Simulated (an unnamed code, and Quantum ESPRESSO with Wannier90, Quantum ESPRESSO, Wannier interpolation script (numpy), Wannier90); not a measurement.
**Do two codes agree on the Hall response of ZrOs?**

Aim: run one cell of ZrOs through two programs and see how far the Hall conductivities agree.

Program: unnamed code, and Quantum ESPRESSO with Wannier90. Level of theory: PBEsol, plane waves, spinors with spin–orbit coupling; Wannier interpolation. Results are calculated unless marked as measured.

Report form: the programs' logs are mostly left out.

### 1. The starting structure

The structure is cubic, space group Pm-3m (No. 221). The conventional cell has a = 3.263 Å, b = 3.263 Å, c = 3.263 Å, α = 90.00°, β = 90.00°, γ = 90.00°. Nearest to Zr lie 8 Os at 2.83 Å. Os has 8 Zr at 2.83 Å nearest. Farther neighbours are not listed.

The cell is taken from the Crystallography Open Database. 

### 2. SCF on spinors, the unnamed code

Without spin–orbit coupling the spin Hall conductivity of a non-magnetic crystal vanishes, so the run uses two-component states. It also sets the energy scale for the windows of the Wannier step. A path through the zone is solved too, as a test for the model.

Contents of input.yaml:

```yaml
crystal:
  lattice:
    - [3.263, 0.0, 0.0]
    - [0.0, 3.263, 0.0]
    - [0.0, 0.0, 3.263]
  atoms:
    - { symbol: Zr, position: [0.5, 0.5, 0.5] }
    - { symbol: Os, position: [0.0, 0.0, 0.0] }
kpoints:
  mp_grid: { grid: [7, 7, 7] }
  band_path:
    path:
      - [0.0, 0.0, 0.0]
      - [0.0, 0.5, 0.0]
      - [0.5, 0.5, 0.0]
      - [0.0, 0.0, 0.0]
      - [0.5, 0.5, 0.5]
      - [0.0, 0.5, 0.0]
    npoints: 15
scf:
  occupations: { method: fermi_dirac, width: 0.05 }
  n_extra_bands: 26
  max_iter: 120
hamiltonian:
  xc: pbesol
magnetization:
  noncollinear: true
  spin_orbit: true
output:
  write_bands: true
  eigenvalues: true
checkpoint:
  write: ck
```

The run is started by

```
dft run input.yaml --threads 2 --pin off --max-ram 6144MiB --backend cpu --events-out ev --progress --plain --runs-dir out
```

Elapsed: 10 s, on 2 threads of Arm Neoverse V2, shared host; peak memory 0.45 GiB; 20 s of CPU time.

This step gave:

```
Fermi energy : 19.62 eV
```

The run, held to time reversal, converged; its Fermi energy lies at 19.62 eV on this program's zero.

### 3. Overlaps and projections

The dense sums are done on a tight-binding model made from this coarse mesh. The frozen window covers the Fermi energy, where the model has to be best; the outer window reaches high to give the trial orbitals states to project on.

Trial orbitals: Zr 5s, Zr 5p, Zr 4d, Os 6s, Os 6p and Os 5d (36 spinor functions). The windows are counted from the Fermi energy of the run before: outer to 37.1 eV above it, frozen to 3.0 eV.

input.yaml, the sections that differ from step 2:

```yaml
kpoints:
  mp_grid: { grid: [7, 7, 7] }
checkpoint:
  read: ck
output:
  wannier:
    kmesh: [4, 4, 4]
    projections:
      - { species: Zr, l: s, shell: 5 }
      - { species: Zr, l: p, shell: 5 }
      - { species: Zr, l: d, shell: 4 }
      - { species: Os, l: s, shell: 6 }
      - { species: Os, l: p, shell: 6 }
      - { species: Os, l: d, shell: 5 }
    seedname: w
    disentanglement: { window: [11.59, 56.71], frozen_window: [11.59, 22.62] }
# crystal, scf, hamiltonian, magnetization: as in step 2
```

The job ended after 21 s (2 threads; peak memory 0.69 GiB).

The run warns that some states missed the solver's threshold; the test on the path below shows whether that reached the model.

The run wrote the overlaps, projections and energies for the next step.

### 4. Sums over the zone

Now the model is summed over the zone. Several meshes show the convergence; the finer ones use the symmetry of the state to skip equivalent points.

A script picks the subspace from the projections, lowers the spread by a short descent, and takes spin and orbital operators from the orthonormalised projections. Pairs of states closer than 0.02 eV are damped in the spin and orbital sums (the key broadening serves the optics alone). Meshes are rounded to multiples of the Wannier mesh, and the results are averaged over the point group, which imposes its zeros and equalities. The tops of the windows are set anew from the energies on the Wannier mesh. 

Contents of berry.in:

```
seed = w
model = projections
fermi_energy = 19.61776
temperature = 300
threads = 2
electrons = 12
meshes = 24 24 24  52 52 52  76 76 76
reduce_mesh = true
outer_window = 11.59 56.13
frozen_window = 11.59 22.62
subspace_iterations = 15
spread_steps = 150
start = atomic
broadening = 0.05
bands_file = bands.tsv
path = 0 0 0  0 0.5 0  0.5 0.5 0  0 0 0  0.5 0.5 0.5  0 0.5 0
check_window = 1.5
```

The run is started by

```
python berry.py berry.in
```

Run time: 47 s. Hardware: 2 threads; peak memory 0.31 GiB; 87 s of CPU time.

Counting electrons on the dense mesh moves the Fermi energy by +66 meV from the typed one; the mesh and smearing of the self-consistent run and the miss of the model all enter. All sums of the script use the moved value.

The model follows the run's bands within 1.5 eV of the Fermi energy to 29 meV r.m.s. and 130 meV at worst, inside the 50 and 400 meV that were set as limits.

On the meshes from coarse to fine the spin Hall component z:xy at 300 K reads 111, 111 and 111 (hbar/e) S/cm. The last step changes it by under 1 %, so at the Fermi energy the sum has settled for this model.

T = 300 K, mesh [76, 76, 76]. Table of spin Hall conductivity, z:xy = x:yz = y:zx by shift of the Fermi energy, zero at the neutral filling:

```
shift of the Fermi energy (eV)  spin Hall conductivity, z:xy = x:yz = y:zx ((hbar/e) S/cm)
                         -1.50                                                         726
                         -1.40                                                         345
                         -1.35                                                         262
                         -1.25                                                         163
                         -1.20                                                         131
                         -1.10                                                         110
                         -1.00                                                         118
                         -0.95                                                         130
                         -0.85                                                         156
                         -0.75                                                         193
                         -0.70                                                         208
                         -0.60                                                         193
                         -0.55                                                         173
                         -0.45                                                         137
                         -0.35                                                         120
                         -0.30                                                         114
                         -0.20                                                         108
                         -0.10                                                         107
                         -0.05                                                         108
                          0.00                                                         111
                          0.05                                                         116
                          0.10                                                         123
                          0.20                                                         148
                          0.30                                                         198
                          0.35                                                         242
                          0.45                                                         403
                          0.55                                                         793
                          0.60                                                        1032
                          0.70                                                        1029
                          0.75                                                         865
                          0.85                                                         578
                          0.95                                                         511
                          1.00                                                         554
                          1.10                                                         552
                          1.20                                                         467
                          1.25                                                         450
                          1.35                                                         440
                          1.40                                                         442
                          1.50                                                         441
```

### 5. SCF on spinors, Quantum ESPRESSO

The second program starts from the same cell.

Contents of scf.in:

```
&control
  calculation = 'scf', prefix = 'w', outdir = './tmp', pseudo_dir = './pseudo'
/
&system
  ibrav = 0, nat = 2, ntyp = 2
  ecutwfc = 63
  occupations = 'smearing', smearing = 'fd', degauss = 0.003675
  nbnd = 55
  noncolin = .true., lspinorb = .true.
/
&electrons
  conv_thr = 1e-09, mixing_beta = 0.4, mixing_mode = 'plain', electron_maxstep = 100
/
CELL_PARAMETERS angstrom
 3.26300000 0.00000000 0.00000000
 0.00000000 3.26300000 0.00000000
 0.00000000 0.00000000 3.26300000
ATOMIC_SPECIES
 Zr 1.0 Zr.upf
 Os 1.0 Os.upf
ATOMIC_POSITIONS crystal
 Zr 0.50000000 0.50000000 0.50000000
 Os 0.00000000 0.00000000 0.00000000
K_POINTS automatic
 7 7 7 0 0 0
```

The run is started by

```
OMP_NUM_THREADS=1 mpirun -n 2 pw.x -nk 2 -in scf.in > scf.out
```

This step gave:

| Quantity | Value |
| --- | --- |
| Fermi energy | 19.79 eV |

The run, held to time reversal, converged; its Fermi energy lies at 19.79 eV on this program's zero.

### 6. Non-self-consistent run

This interface needs every point of a uniform mesh, without symmetry, and many empty states for the outer window.

Contents of nscf.in:

```
&control
  calculation = 'nscf', prefix = 'w', outdir = './tmp', pseudo_dir = './pseudo', verbosity = 'low'
/
&system
  ibrav = 0, nat = 2, ntyp = 2
  ecutwfc = 63
  occupations = 'smearing', smearing = 'fd', degauss = 0.003675
  nbnd = 90
  noncolin = .true., lspinorb = .true.
  nosym = .true., noinv = .true.
/
&electrons
  conv_thr = 1e-09, mixing_beta = 0.4, mixing_mode = 'plain', electron_maxstep = 100, diago_full_acc = .true.
/
CELL_PARAMETERS angstrom
 3.26300000 0.00000000 0.00000000
 0.00000000 3.26300000 0.00000000
 0.00000000 0.00000000 3.26300000
ATOMIC_SPECIES
 Zr 1.0 Zr.upf
 Os 1.0 Os.upf
ATOMIC_POSITIONS crystal
 Zr 0.50000000 0.50000000 0.50000000
 Os 0.00000000 0.00000000 0.00000000
K_POINTS crystal
64
 0.0000000000 0.0000000000 0.0000000000 0.01562500
 0.0000000000 0.0000000000 0.2500000000 0.01562500
 0.0000000000 0.0000000000 0.5000000000 0.01562500
 ... (the rest of the uniform mesh)
```

The run is started by

```
OMP_NUM_THREADS=1 mpirun -n 2 pw.x -nk 2 -in nscf.in > nscf.out
```

### 7. The interface to Wannier90

Overlaps between neighbouring points give spreads and the position operator; the spin matrices serve the spin current.

Contents of pw2wan.in:

```
&inputpp
  outdir = './tmp', prefix = 'w', seedname = 'w'
  write_mmn = .true., write_amn = .true., write_spn = .true., spn_formatted = .true.
/
```

The run is started by

```
OMP_NUM_THREADS=1 mpirun -n 2 pw2wannier90.x -in pw2wan.in > pw2wannier90.out
```

### 8. Wannier90

The subspace is chosen for smoothness across the zone with the frozen states kept; with no localisation steps the functions are the projections of the trial orbitals on that subspace.

Contents of w.win:

```
num_wann = 36
num_bands = 74
exclude_bands = 1-16
dis_win_max = 57.77
dis_froz_max = 22.79
dis_num_iter = 100
dis_conv_tol = 1e-7
dis_mix_ratio = 0.8
num_iter = 0
conv_tol = 1e-6
conv_window = 4
num_print_cycles = 50
guiding_centres = true
spinors = true
spn_formatted = true
write_u_matrices = true
begin projections
f=0.500000,0.500000,0.500000:s;p;d
f=0.000000,0.000000,0.000000:s;p;d
end projections
begin unit_cell_cart
ang
 3.26300000 0.00000000 0.00000000
 0.00000000 3.26300000 0.00000000
 0.00000000 0.00000000 3.26300000
end unit_cell_cart
begin atoms_frac
Zr 0.50000000 0.50000000 0.50000000
Os 0.00000000 0.00000000 0.00000000
end atoms_frac
mp_grid = 4 4 4
begin kpoints
 0.0000000000 0.0000000000 0.0000000000
 0.0000000000 0.0000000000 0.2500000000
 0.0000000000 0.0000000000 0.5000000000
 ... (the rest of the uniform mesh)
end kpoints
```

The run is started by

```
OMP_NUM_THREADS=1 mpirun -n 2 wannier90.x w > wannier90.out
```

Wannier90's subspace iteration was stopped at its cap, which is common practice; the check of the interpolation is the first test of the model.

Read from the output:

| Property | Result |
| --- | --- |
| gauge-invariant spread | 34.63 Å² |
| diagonal spread | 4.32e-4 Å² |
| off-diagonal spread | 23.64 Å² |
| total spread | 58.28 Å² |

Interpolated by postw90 (geninterp) along a path through the zone, the model misses the run's bands near the Fermi energy by 20 meV r.m.s. (94 meV at most).

### 9. Interpolation on dense meshes

The same sums are made on Wannier90's model.

A script takes Wannier90's subspace and gauge as they are, with no iterations of its own, and reads the exact spin matrices. Pairs of states closer than 0.02 eV are damped in the spin and orbital sums (the key broadening serves the optics alone). Meshes are rounded to multiples of the Wannier mesh, and the results are averaged over the point group, which imposes its zeros and equalities. The key l_leaves_out drops the listed p shells from the orbital operator. 

Contents of berry.in:

```
seed = w
model = wannier90
reduce_mesh = true
fermi_energy = 19.78578
temperature = 300
threads = 2
electrons = 12
meshes = 24 24 24  52 52 52  76 76 76
outer_window = 11.71 57.77
frozen_window = 11.71 22.79
l_leaves_out = 2 5  # p shells of the metals
broadening = 0.1
```

The run is started by

```
python berry.py berry.in
```

It took 42 s on 2 threads; peak memory 0.35 GiB.

Counting electrons on the dense mesh moves the Fermi energy by +83 meV from the typed one; the mesh and smearing of the self-consistent run and the miss of the model all enter. All sums of the script use the moved value.

The model follows the run's bands within 1.5 eV of the Fermi energy to 20 meV r.m.s. and 94 meV at worst, inside the 50 and 400 meV that were set as limits.

On the meshes from coarse to fine the spin Hall component z:xy at 300 K reads 126, 125 and 125 (hbar/e) S/cm. The last step changes it by under 1 %, so at the Fermi energy the sum has settled for this model.

### 10. Side by side

Potentials: PAW in the unnamed code, norm-conserving in Quantum ESPRESSO. Cutoffs 420 and 857.2 eV, self-consistent meshes 7×7×7 and 7×7×7, smearing 0.05 and 0.05 eV.

```csv
quantity,unnamed code,Quantum ESPRESSO
spin Hall conductivity ((hbar/e) S/cm),111,125
"miss along the path near the Fermi energy, r.m.s. (eV)",0.02854,0.0205
```

The runs together, line z:xy. Spin Hall conductivity, z:xy against shift of the Fermi energy, zero at the neutral filling; values in (hbar/e) S/cm:

```
shift of the Fermi energy (eV)  unnamed  Quantum ESPRESSO
                         -1.50     726               516
                         -1.40     345               272
                         -1.35     262               213
                         -1.25     163               135
                         -1.20     131               110
                         -1.10     110              99.8
                         -1.00     118               112
                         -0.95     130               126
                         -0.85     156               156
                         -0.75     193               199
                         -0.70     208               211
                         -0.60     193               195
                         -0.55     173               174
                         -0.45     137               141
                         -0.35     120               126
                         -0.30     114               121
                         -0.20     108               117
                         -0.10     107               118
                         -0.05     108               121
                          0.00     111               125
                          0.05     116               132
                          0.10     123               141
                          0.20     148               173
                          0.30     198               234
                          0.35     242               288
                          0.45     403               487
                          0.55     793               929
                          0.60    1032              1119
                          0.70    1029              1010
                          0.75     865               836
                          0.85     578               579
                          0.95     511               537
                          1.00     554               581
                          1.10     552               562
                          1.20     467               474
                          1.25     450               452
                          1.35     440               430
                          1.40     442               427
                          1.50     441               415
```

### 11. A check by hand

The volume an atom is 17.37 Å³, and its cube root, d = 2.59 Å, serves as a length scale. One conductance quantum over that length gives (e²/h)/d = 3.874×10⁻⁵ S / 2.59×10⁻⁸ cm = 1496 S/cm. The computed 125 (ħ/e) × S/cm is 0.08 of that. For a sample with a resistivity of 50 μΩ cm (σ = 2×10⁴ S/cm, a value assumed for the example) the spin Hall angle, θ = (2e/ħ) σ_s/σ, would be 2 × 125/20000 = 1.2 %; authors who leave out the factor 2 quote half of that.

### 12. Outcome

| Item | Value |
| --- | --- |
| spin Hall conductivity, the unnamed code | 111 (hbar/e) S/cm |
| spin Hall conductivity, Quantum ESPRESSO | 125 (hbar/e) S/cm |

In words: The spin Hall conductivities, 111 and 125, differ by 11 % of the larger. Along the transition series the intrinsic spin Hall conductivity tends to be negative up to about seven s and d electrons an atom and positive beyond, following the sign of L·S. This crystal has 6, and its sign goes against the trend. Over the scan the two curves (z:xy) lie furthest apart at a shift of -1.50 eV (726 against 516), which is 19 % of the larger curve's peak. Both models are summed by one script on like meshes, so this tests the states and the Wannier functions, not the sum. The spin operators differ too: projected for the unnamed code, exact for Quantum ESPRESSO. postw90, at 0 K, on coarse meshes and at the typed Fermi energy (-83 meV from the one used above), gives a spin Hall component z:xy of 86.9 on 12×12×12; sums at 0 K on such meshes scatter, so these are rough checks. Only the intrinsic part is computed; wherever there are carriers, scattering adds side-jump and skew parts of either sign.

[Logs and program files are shortened in this print: banners, set-up blocks, solver, clock and traceback lines can be left out without a mark of their own.]

[Logs are printed without paths, hosts, clocks, repeated set-up lines and the standing remarks that a program may print on its own settings, such as how far it seeks lower states.]

[Hosts, paths, dates, database ids (printed as entryN), source tags and the programs' standing remarks are cut or masked in the printed files.]

[Where a cell is said to come from a database of computed structures, the database is the Materials Project.]

[Lattice constants of own cells that a recipe calls measured were typed without a cited source.]

[This study's Quantum ESPRESSO runs used version 7.5.]
